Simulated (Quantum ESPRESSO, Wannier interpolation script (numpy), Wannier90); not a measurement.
# Strain and the Hall conductivities of NbN, part 2 of 2

Aim: follow the Hall conductivities of NbN as the cell is strained.

Quantum ESPRESSO and Wannier90; PBE, plane waves, spinors with spin–orbit coupling; Wannier interpolation.

So far. Step 6 (Berry-phase sums): On the meshes from coarse to fine the spin Hall component z:xy at 300 K reads -132, -157 and -149 (hbar/e) S/cm. The last step changes it by about 5 %. Step 7 (Self-consistent run, Quantum ESPRESSO): The run, held to time reversal, converged; its Fermi energy lies at 22.90 eV on this program's zero.

### 9. Sums over the zone

Level of this step: Wannier interpolation of PBE plane-wave DFT on spinors with spin-orbit coupling, PseudoDojo norm-conserving fully relativistic potentials; rigid bands, intrinsic parts (Wannier interpolation script (numpy)).

The same sums are made on Wannier90's model.

The input, berry.in:

```
seed = w
model = wannier90
reduce_mesh = true
fermi_energy = 22.89653
temperature = 300
threads = 4
electrons = 10
meshes = 42 42 42  84 84 84  126 126 126
outer_window = 4.5 47.59
frozen_window = 4.5 25.9
broadening = 0.05
```

Started as:

```console
> python berry.py berry.in
```

What it wrote:

```text
Wannier interpolation of Berry-phase quantities

 bands 32, functions 20, k-points 216 (6 6 6), neighbours 8
 states in the outer window: 28 to 30; frozen: 12 to 18
 subspace: Omega_I = 20.2726 A^2 [...]; least singular value of the projections 1.64e-01; [...]; share on the trial orbitals 0.9849
 total spread 23.0542 A^2
   n      centre (A)                     spread (A^2)
   1    2.1343    2.1343    2.1343     2.4314
   2    2.1343    2.1343    2.1343     2.4314
   3    2.1343    2.1343    2.1343     0.9183
   4    2.1343    2.1343    2.1343     0.9183
   5    2.1343    2.1343    2.1343     1.3923
   6    2.1343    2.1343    2.1343     1.3923
[...]
sums are averaged over 96 operations of the point group (48 with time reversal)
 Fermi level of the model for 10 electrons at 300 K: 22.8444 eV (-52 meV from the typed one)
 model ready after 3 s

 anomalous Hall conductivity at the Fermi level (S/cm)
   mesh            T = 0: yz          zx          xy    |  T: yz          zx          xy       seconds   points summed
   42   42   42          0.0         0.0         0.0  |         0.0         0.0         0.0      13.7     74088
   84   84   84          0.0         0.0         0.0  |         0.0         0.0         0.0       4.3     22464
  126  126  126          0.0         0.0         0.0  |         0.0         0.0         0.0      11.6     61776
 mesh 42 42 42: spin Hall z:xy x:yz y:zx    -117.8    -117.8    -117.8; orbital     816.5     816.5     816.5; Nernst   0.000   0.000   0.000
 mesh 84 84 84: spin Hall z:xy x:yz y:zx    -115.5    -115.5    -115.5; orbital     863.7     863.7     863.7; Nernst   0.000   0.000   0.000
 mesh 126 126 126: spin Hall z:xy x:yz y:zx    -115.1    -115.1    -115.1; orbital     842.8     842.8     842.8; Nernst   0.000   0.000   0.000
 largest part removed by the averaging on the shifted mesh 42 42 42 (noise of model and mesh): ahc 0, shc 19, ohc 213

 at the Fermi level, T = 300 K: states below 10.000, density of states 0.809 /eV a cell
[...]
plasma energies xx yy zz (eV):   11.024   11.024   11.024
[...]
spin Hall conductivity ((hbar/e) S/cm); rows current, columns field
   x         0.0        0.0        0.0
             0.0        0.0     -115.1
             0.0      115.1        0.0
   y         0.0        0.0      115.1
             0.0        0.0        0.0
          -115.1        0.0        0.0
   z         0.0     -115.1        0.0
           115.1        0.0        0.0
             0.0        0.0        0.0
 orbital (atom-centred) Hall conductivity ((hbar/e) S/cm); rows current, columns field
   x         0.0        0.0        0.0
             0.0        0.0      842.8
             0.0     -842.8        0.0
   y         0.0        0.0     -842.8
             0.0        0.0        0.0
           842.8        0.0        0.0
   z         0.0      842.8        0.0
          -842.8        0.0        0.0
             0.0        0.0        0.0
[...]
done after 33 s
```

Run time: 33 s. Hardware: 4 threads of Arm Neoverse V2, shared host; peak memory 0.36 GiB; 2.1 min of CPU time.

Counting electrons on the dense mesh moves the Fermi energy by -52 meV from the typed one; the mesh and smearing of the self-consistent run and the miss of the model all enter. All sums of the script use the moved value.

The model follows the run's bands within 1.5 eV of the Fermi energy to 32 meV r.m.s. and 212 meV at worst, inside the 50 and 400 meV that were set as limits.

On the meshes from coarse to fine the spin Hall component z:xy at 300 K reads -118, -116 and -115 (hbar/e) S/cm. The last step changes it by under 1 %, so at the Fermi energy the sum has settled for this model.

### 10. The other members

The remaining members follow the same steps, on meshes that follow the cell. Their meshes and the values on the three meshes of the zone sum are listed; a run whose values don't stand shows the reason.

```tsv
run	SCF mesh	Wannier mesh	finest sum	spin Hall value on the three meshes
volume strain -0.060	8×8×8	6×6×6	126×126×126	-117, -115, -115
volume strain -0.040	8×8×8	6×6×6	126×126×126	-118, -115, -116
volume strain -0.020	8×8×8	5×5×5	125×125×125	-131, -159, -150
volume strain +0.020	8×8×8	5×5×5	125×125×125	-132, -156, -148
volume strain +0.040	8×8×8	5×5×5	120×120×120	-132, -153, -145
volume strain +0.060	8×8×8	5×5×5	120×120×120	-131, -149, -142
volume strain +0.080	8×8×8	5×5×5	120×120×120	-130, -148, -140
```

### 11. Trends

```tsv
run	spin Hall conductivity ((hbar/e) S/cm)	miss along the path near the Fermi energy, r.m.s. (eV)
unstrained	-149	0.049
volume strain -0.080	-115	0.0318
volume strain -0.060	-115	0.03
volume strain -0.040	-116	0.0281
volume strain -0.020	-150	0.0493
volume strain +0.020	-148	0.0467
volume strain +0.040	-145	0.0447
volume strain +0.060	-142	0.0439
volume strain +0.080	-140	0.0432
```

The runs together, line z:xy. Spin Hall conductivity, z:xy against shift of the Fermi energy, zero at the neutral filling; values in (hbar/e) S/cm:

```tsv
shift of the Fermi energy (eV)	unstrained	volume strain -0.080	volume strain -0.060	volume strain -0.040	volume strain -0.020	volume strain +0.020
-1.50	32.2	20.2	24.6	27.3	28.6	34.4
-1.40	21.1	4.3	11	13.6	17.1	23.1
-1.25	-0.5	-34.9	-23.4	-16.7	-1.6	4.2
-1.15	-19.6	-71.6	-58.1	-48.3	-21.6	-12.9
-1.00	-48.6	-128	-118	-108	-52.8	-44
-0.90	-68.8	-139	-137	-132	-72.7	-66
-0.80	-85.7	-132	-133	-133	-88.5	-82.9
-0.65	-97.7	-115	-117	-118	-98	-95.1
-0.55	-98.2	-105	-106	-108	-97.9	-96.3
-0.40	-93.9	-92.4	-94	-94.8	-94	-94.2
-0.30	-92.3	-85.3	-86.9	-88.1	-92.3	-92.5
-0.20	-93.6	-81.2	-82.1	-83.3	-94	-93.7
-0.05	-129	-107	-107	-107	-130	-128
0.00	-149	-115	-115	-116	-150	-148
0.05	-158	-118	-119	-120	-157	-159
0.20	-188	-117	-119	-120	-183	-191
0.30	-212	-119	-123	-126	-210	-216
0.40	-232	-125	-131	-129	-229	-237
0.55	-285	-118	-127	-131	-272	-298
0.65	-389	-124	-133	-152	-357	-426
0.80	-311	-220	-272	-319	-348	-284
0.90	-266	-322	-280	-234	-252	-289
1.00	-344	-186	-196	-211	-312	-379
1.15	-429	-265	-296	-322	-413	-451
1.25	-440	-320	-339	-349	-441	-428
1.40	-378	-343	-358	-366	-381	-381
1.50	-369	-348	-360	-368	-368	-353
```

The three components z:xy, x:yz and y:zx, in (ħ/e) S/cm:

```tsv
run	z:xy	x:yz	y:zx
unstrained	-149	-149	-149
volume strain -0.080	-115	-115	-115
volume strain -0.060	-115	-115	-115
volume strain -0.040	-116	-116	-116
volume strain -0.020	-150	-150	-150
volume strain +0.020	-148	-148	-148
volume strain +0.040	-145	-145	-145
volume strain +0.060	-142	-142	-142
volume strain +0.080	-140	-140	-140
```

### 12. A fit, tried on a run left out

If no state crosses the Fermi energy abruptly, the value should move smoothly with the strain ε, and a parabola σ = c0 + c1 ε + c2 ε² should hold the slope and its change. Runs flagged as in doubt, or whose last mesh step exceeds 10 %, are not used. The run “volume strain +0.060” is left out of the fit.

```tsv
ε	computed ((hbar/e) S/cm)	fit	residual
-0.080	-115	-108	-7
-0.060	-115	-121	6
-0.040	-116	-131	15
-0.020	-150	-139	-11
0.000	-149	-144	-5
0.020	-148	-147	-1
0.040	-145	-148	3
0.080	-140	-141	1
```

Least squares gives c0 = -144.4, c1 = -205.8 and c2 = 3171 (hbar/e) S/cm, with an r.m.s. residual of 7.6. At ε = 0.060 the fit gives (-144.4) + (-205.8) × (0.060) + (3171) × (0.060)² = -145, and the run left out has -142.

### 13. Summary of results

```yaml
spin_hall_conductivity_z_xy_unstrained: -149 (hbar/e) S/cm
spin_hall_conductivity_z_xy_volume_strain_minus_0p080: -115 (hbar/e) S/cm
spin_hall_conductivity_z_xy_volume_strain_minus_0p060: -115 (hbar/e) S/cm
spin_hall_conductivity_z_xy_volume_strain_minus_0p040: -116 (hbar/e) S/cm
spin_hall_conductivity_z_xy_volume_strain_minus_0p020: -150 (hbar/e) S/cm
spin_hall_conductivity_z_xy_volume_strain_plus_0p020: -148 (hbar/e) S/cm
spin_hall_conductivity_z_xy_volume_strain_plus_0p040: -145 (hbar/e) S/cm
spin_hall_conductivity_z_xy_volume_strain_plus_0p060: -142 (hbar/e) S/cm
spin_hall_conductivity_z_xy_volume_strain_plus_0p080: -140 (hbar/e) S/cm
```

What this shows: The three components, equal by symmetry, span -150 to -115 (ħ/e) S/cm over the 9 runs whose values stand. Atoms moved with the cell and were not relaxed. The residuals aren't small against the spread, which can be noise of the meshes and models or real steps; the runs don't tell which. The fit misses the run left out by 3 (hbar/e) S/cm, against a spread of 35 over the series. All runs share the errors of the recipe, which such a test can't show. Only the intrinsic part is computed; wherever there are carriers, scattering adds side-jump and skew parts of either sign.

[Logs and program files are shortened in this print: banners, set-up blocks, solver, clock and traceback lines can be left out without a mark of their own.]

[Logs are printed without paths, hosts, clocks, repeated set-up lines and the standing remarks that a program may print on its own settings, such as how far it seeks lower states.]

[Hosts, paths, dates, database ids (printed as entryN), source tags and the programs' standing remarks are cut or masked in the printed files.]

[Where a cell is said to come from a database of computed structures, the database is the Materials Project.]

[Lattice constants of own cells that a recipe calls measured were typed without a cited source.]

[This study's Quantum ESPRESSO runs used version 7.5.]
